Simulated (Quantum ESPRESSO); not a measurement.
# Cu K-edge XANES of Cu2S (Fm-3m), part 2 of 2

Aim: the near-edge shape at the Cu K edge of Cu2S (Fm-3m), and what the core hole does to it.

Quantum ESPRESSO 7.5; X-ray absorption near-edge structure, plane-wave PAW LDA, one-electron final states by a Lanczos continued fraction.

So far. Step 7 (Spectrum with XCH, Cu atom 1): Main maxima below 30 eV (height): 3.2 eV (1.10), 7.0 eV (0.99), 12.6 eV (1.30), 20.7 eV (1.08) and 25.0 eV (1.14).  Step 7 (Spectrum with XCH, Cu atom 1): The total-energy difference is 8996.28 eV. One term is added: -29.79 eV, since the hole is spin-paired here and a spin-polarised one costs that much less in the free atom (computed apart). The photon energy is then 8966.49 eV. The tabulated edge of the element is 8979 eV.

## Step 10: Reference energy of the supercell

The cell and mesh change for the next run, so it gets a reference energy of its own.

Contents of scf.in:

```
&control
   calculation='scf', prefix='x', pseudo_dir='../pp', outdir='tmp', tprnfor=.true.
/
&system
   ibrav=0, nat=6, ntyp=2, nbnd=34
   ecutwfc=61, ecutrho=340
   occupations='smearing', smearing='mv', degauss=0.015
/
&electrons
   conv_thr=6.0e-08, electron_maxstep=120
   mixing_beta=0.5
/
ATOMIC_SPECIES
Cu 1.0 Cu.lda-dn-kjpaw.UPF
S 1.0 S.lda-nl-kjpaw.UPF
CELL_PARAMETERS angstrom
  0.00000000 -2.77647800 -2.77647800
  0.00000000 -2.77647800 2.77647800
  -5.55295600 0.00000000 0.00000000
ATOMIC_POSITIONS crystal
Cu   0.50000000 0.00000000 0.75000000
Cu   0.00000000 0.50000000 0.25000000
Cu   0.50000000 0.00000000 0.25000000
Cu   0.00000000 0.50000000 0.75000000
S    0.00000000 0.00000000 0.00000000
S    0.50000000 0.50000000 0.50000000
K_POINTS automatic
7 7 5 0 0 0
```

Run with:

```bash
$ OMP_NUM_THREADS=1 mpirun --oversubscribe --bind-to none -np 4 pw.x -nk 4 -in scf.in > scf.out
```

The job ended after 28 s (4 MPI ranks of Arm Neoverse V1, shared host; peak memory 0.16 GiB; 1.9 min of CPU time).

## Step 11: Supercell with XCH, Cu atom 1

A smaller cell brings the holes closer; here they are 3.9 Å apart.

Changed against the first core-hole run: supercell atoms from 12 to 6.

scf.in, as its differences from that of step 10:

```diff
@@ -4,3 +4,3 @@
 &system
-   ibrav=0, nat=6, ntyp=2, nbnd=34
+   ibrav=0, nat=6, ntyp=3, nbnd=35
    ecutwfc=61, ecutrho=340
@@ -13,2 +13,3 @@
 ATOMIC_SPECIES
+Cu0 1.0 Cu.lda-dn-kjpaw-1sch.UPF
 Cu 1.0 Cu.lda-dn-kjpaw.UPF
@@ -20,3 +21,3 @@
 ATOMIC_POSITIONS crystal
-Cu   0.50000000 0.00000000 0.75000000
+Cu0  0.50000000 0.00000000 0.75000000
 Cu   0.00000000 0.50000000 0.25000000
```

Run time: 36 s. Hardware: 4 MPI ranks; peak memory 0.16 GiB.

## Step 12: Spectrum with XCH, Cu atom 1

Changed against the first core-hole run: supercell atoms from 12 to 6.

Contents of xspectra.in:

```
&input_xspectra
   calculation='xanes_dipole', edge='K'
   prefix='x', outdir='tmp', xiabs=1, xe0=11.6589
   xonly_plot=.false., x_save_file='xanes.sav'
   xniter=3000, xcheck_conv=20, xerror=0.005
   xcoordcrys=.false., xepsilon(1)=1, xepsilon(2)=0, xepsilon(3)=0
/
&plot
   xnepoint=413, xemin=-10, xemax=45, terminator=.true., cut_occ_states=.true.
   xgamma=0.4
/
&pseudos
   filecore='../Cu.wfc'
/
&cut_occ
   cut_desmooth=0.1, cut_stepl=0.05, cut_stepu=0.05, cut_ierror=1e-5
/
6 6 4 0 0 0
```

Run with:

```bash
$ OMP_NUM_THREADS=1 mpirun --oversubscribe --bind-to none -np 4 xspectra.x -nk 4 -in xspectra.in > xspectra.out
```

Elapsed: 2.3 min, on 4 MPI ranks; peak memory 0.11 GiB.

These settings depart from the first run's and aren't meant as converged.

The scaled spectrum changes by 4 % r.m.s. The highest intensity below 24 eV stays at 12.6 eV.

| E (eV) | first run | this run |
| --- | --- | --- |
| -2.0 | 0.10 | 0.11 |
| -0.5 | 0.20 | 0.22 |
| 1.0 | 0.51 | 0.52 |
| 2.5 | 0.85 | 0.93 |
| 4.0 | 0.94 | 0.88 |
| 5.5 | 0.83 | 0.87 |
| 7.0 | 0.99 | 0.95 |
| 8.5 | 1.01 | 1.06 |
| 10.0 | 1.20 | 1.20 |
| 11.5 | 1.27 | 1.27 |
| 13.0 | 1.30 | 1.33 |
| 14.5 | 1.24 | 1.20 |
| 16.0 | 1.06 | 1.02 |
| 17.5 | 0.94 | 0.94 |
| 19.0 | 0.95 | 0.97 |
| 20.5 | 1.07 | 1.04 |
| 22.0 | 1.04 | 1.06 |
| 23.5 | 1.08 | 1.08 |
| 25.0 | 1.14 | 1.13 |
| 26.5 | 1.06 | 1.09 |
| 28.0 | 1.00 | 0.98 |
| 29.5 | 0.95 | 0.94 |
| 31.0 | 0.95 | 0.96 |

## Step 13: What the core hole does

Both curves are counted from their own zero, so only the shift of weight within the empty states shows.

| E (eV) | no hole | XCH |
| --- | --- | --- |
| -2.0 | 0.08 | 0.10 |
| -1.0 | 0.10 | 0.15 |
| 0.0 | 0.15 | 0.28 |
| 1.0 | 0.26 | 0.51 |
| 2.0 | 0.43 | 0.68 |
| 3.0 | 0.60 | 1.07 |
| 4.0 | 0.87 | 0.94 |
| 5.0 | 0.91 | 0.83 |
| 6.0 | 0.80 | 0.89 |
| 7.0 | 0.83 | 0.99 |
| 8.0 | 0.93 | 0.97 |
| 9.0 | 1.01 | 1.08 |
| 10.0 | 1.07 | 1.20 |
| 11.0 | 1.11 | 1.26 |
| 12.0 | 1.35 | 1.29 |
| 13.0 | 1.41 | 1.30 |
| 14.0 | 1.35 | 1.26 |
| 15.0 | 1.47 | 1.20 |
| 16.0 | 1.49 | 1.06 |
| 17.0 | 1.27 | 0.96 |
| 18.0 | 1.12 | 0.92 |
| 19.0 | 1.10 | 0.95 |
| 20.0 | 1.18 | 1.05 |
| 21.0 | 1.22 | 1.07 |
| 22.0 | 1.18 | 1.04 |
| 23.0 | 1.21 | 1.06 |
| 24.0 | 1.26 | 1.10 |
| 25.0 | 1.30 | 1.14 |
| 26.0 | 1.32 | 1.09 |
| 27.0 | 1.32 | 1.04 |
| 28.0 | 1.29 | 1.00 |
| 29.0 | 1.24 | 0.95 |
| 30.0 | 1.18 | 0.95 |
| 31.0 | 1.14 | 0.95 |
| 32.0 | 1.16 | 0.91 |

With each curve scaled to its own mean, the area from −2 to 6 eV with the hole is 4.9 against 3.8, and the centre of weight from −1 to 20 eV moves by -1.0 eV: the hole pulls the absorber's empty states down.

## Step 14: Runs not followed above

These runs aren't followed: redraws of a spectrum that repeat one shown, runs with a planted fault or a state judged unsound, or a program's part that gave no sound spectrum.

| program | step | status | elapsed |
| --- | --- | --- | --- |
| Quantum ESPRESSO | no core hole, redrawn | converged | 3.8 s |
| Quantum ESPRESSO | spectrum with XCH, redrawn | converged | 1.2 s |

## Step 15: Outcome

```
absorber and edge                               : Cu K, atom 1 of the ground-state input (counted from 1)
surroundings                                    : 4 S at 2.40 Å (tetrahedral, site symmetry -43m)
highest intensity below 24 eV                   : 12.6 eV above the zero, height 1.30
photon energy of the zero, with the added terms : 8966.5 eV (raw 8996.3 eV; LDA puts this hole about 18 eV below PBE, itself good to a few eV)
```

What this shows: The Cu K edge of atom 1, with 4 S at 2.40 Å (tetrahedral, site symmetry -43m), has its highest intensity of the first 24 eV at 12.6 eV above the zero, near 8979 eV in photon energy (LDA puts this hole about 18 eV below PBE, itself good to a few eV), 1.3 times the mean level of the first 20 eV (Lorentzian half width 0.78 eV up to 4 eV, rising linearly to 1.75 eV at 25 eV (not a setting of the program: the run's 0.4 eV curve was folded afterwards with a further Lorentzian)). With each curve scaled to its own mean, the area from −2 to 6 eV with the hole is 4.9 against 3.8, and the centre of weight from −1 to 20 eV moves by -1.0 eV: the hole pulls the absorber's empty states down. The quadrupole part peaks at 3.2 eV with 0.2 % of the dipole spectrum's mean level. A cell with holes 3.9 Å apart changes the curve by 4 % r.m.s. (3 % after the best shift). The unit cell's mesh shows no gap over 0.35 eV. That is right for a metallic compound; for a small-gap or correlated insulator it would be the fault of the functional or of the assumed magnetic order, and the hole would be screened too well. The holes are only 5.6 Å apart, so the shape is probably not converged with cell size; no larger cell was run here. The structure is a computed Materials Project entry and may be a hypothetical form.

[Logs are printed without paths, hosts, clocks, repeated set-up lines and the standing remarks that a program may print on its own settings, such as how far it seeks lower states.]

[Hosts, paths, dates, database ids (printed as entryN), source tags and the programs' standing remarks are cut or masked in the printed files.]

[Lists of maxima count a maximum above −3 eV only where it reaches 4 % of the highest in the window and stands out from its surroundings by 2 % of it (1.5 % where it reaches 55 %); shoulders and weaker maxima are passed over, and of the rest the first, up to two pre-edge ones and the few strongest are named.]
